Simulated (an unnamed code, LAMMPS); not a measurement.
## Amorphous polystyrene (as short chains C42H46) at 500 K (176 atoms): a reference run and its variants

Density of this cell: 0.889 g/cm³. The cell holds 176 atoms: 84 C and 92 H. Its edges and angles: a = 12.719 Å, b = 12.719 Å, c = 12.719 Å, α = 90.0°, β = 90.0°, γ = 90.0°. 2 polystyrene chains of 5 units with methyl end groups placed at random, at 0.889 g/cm³; overlaps pushed apart, then 20 ps at 800 K with MMFF94 bonds, angles, torsions, charges and radii (Halgren, J. Comput. Chem. 17, 490 (1996)) in harmonic and 12-6 forms. Snapshot after 30 ps at 500 K and fixed volume.

Geometry: as built.

Reference run: Kohn-Sham DFT, PBE+D4, PAW (set soft_2), plane waves (unnamed code), cutoff 420 eV, Γ point, gaussian smearing of 0.025 eV.

* r.m.s. force component: 1.222 eV/Å
* pressure: 3.528 GPa
* gap (highest filled to lowest empty level): 3.873 eV
* SCF cycles: 9
* time: 18 s on 4 threads of Intel Xeon Platinum 8488C (Sapphire Rapids), shared host

Variants, in no order:
A. functional revPBE+D4
B. JTH PAW set (780 eV)
C. cutoff 200 eV

**Question.** Rank the variants by how far their forces lie from the reference's, least first.

B, A, C.

```tsv
variant	Δ force, r.m.s. (meV/Å)	share of r.m.s. force (%)
B. JTH PAW set (780 eV)	9.47	0.775
A. functional revPBE+D4	55.2	4.52
C. cutoff 200 eV	439	35.9
```

[Logs are printed without paths, hosts, clocks, repeated set-up lines and the standing remarks that a program may print on its own settings, such as how far it seeks lower states.]

[Hosts, paths, dates, database ids (printed as entryN), source tags and the programs' standing remarks are cut or masked in the printed files.]

[The MMFF94 radii named for the starting cell were scaled by 0.96; in molecules described by MMFF94, hydrogen bound to N, O or S took a small fixed 12-6 site in their place.]
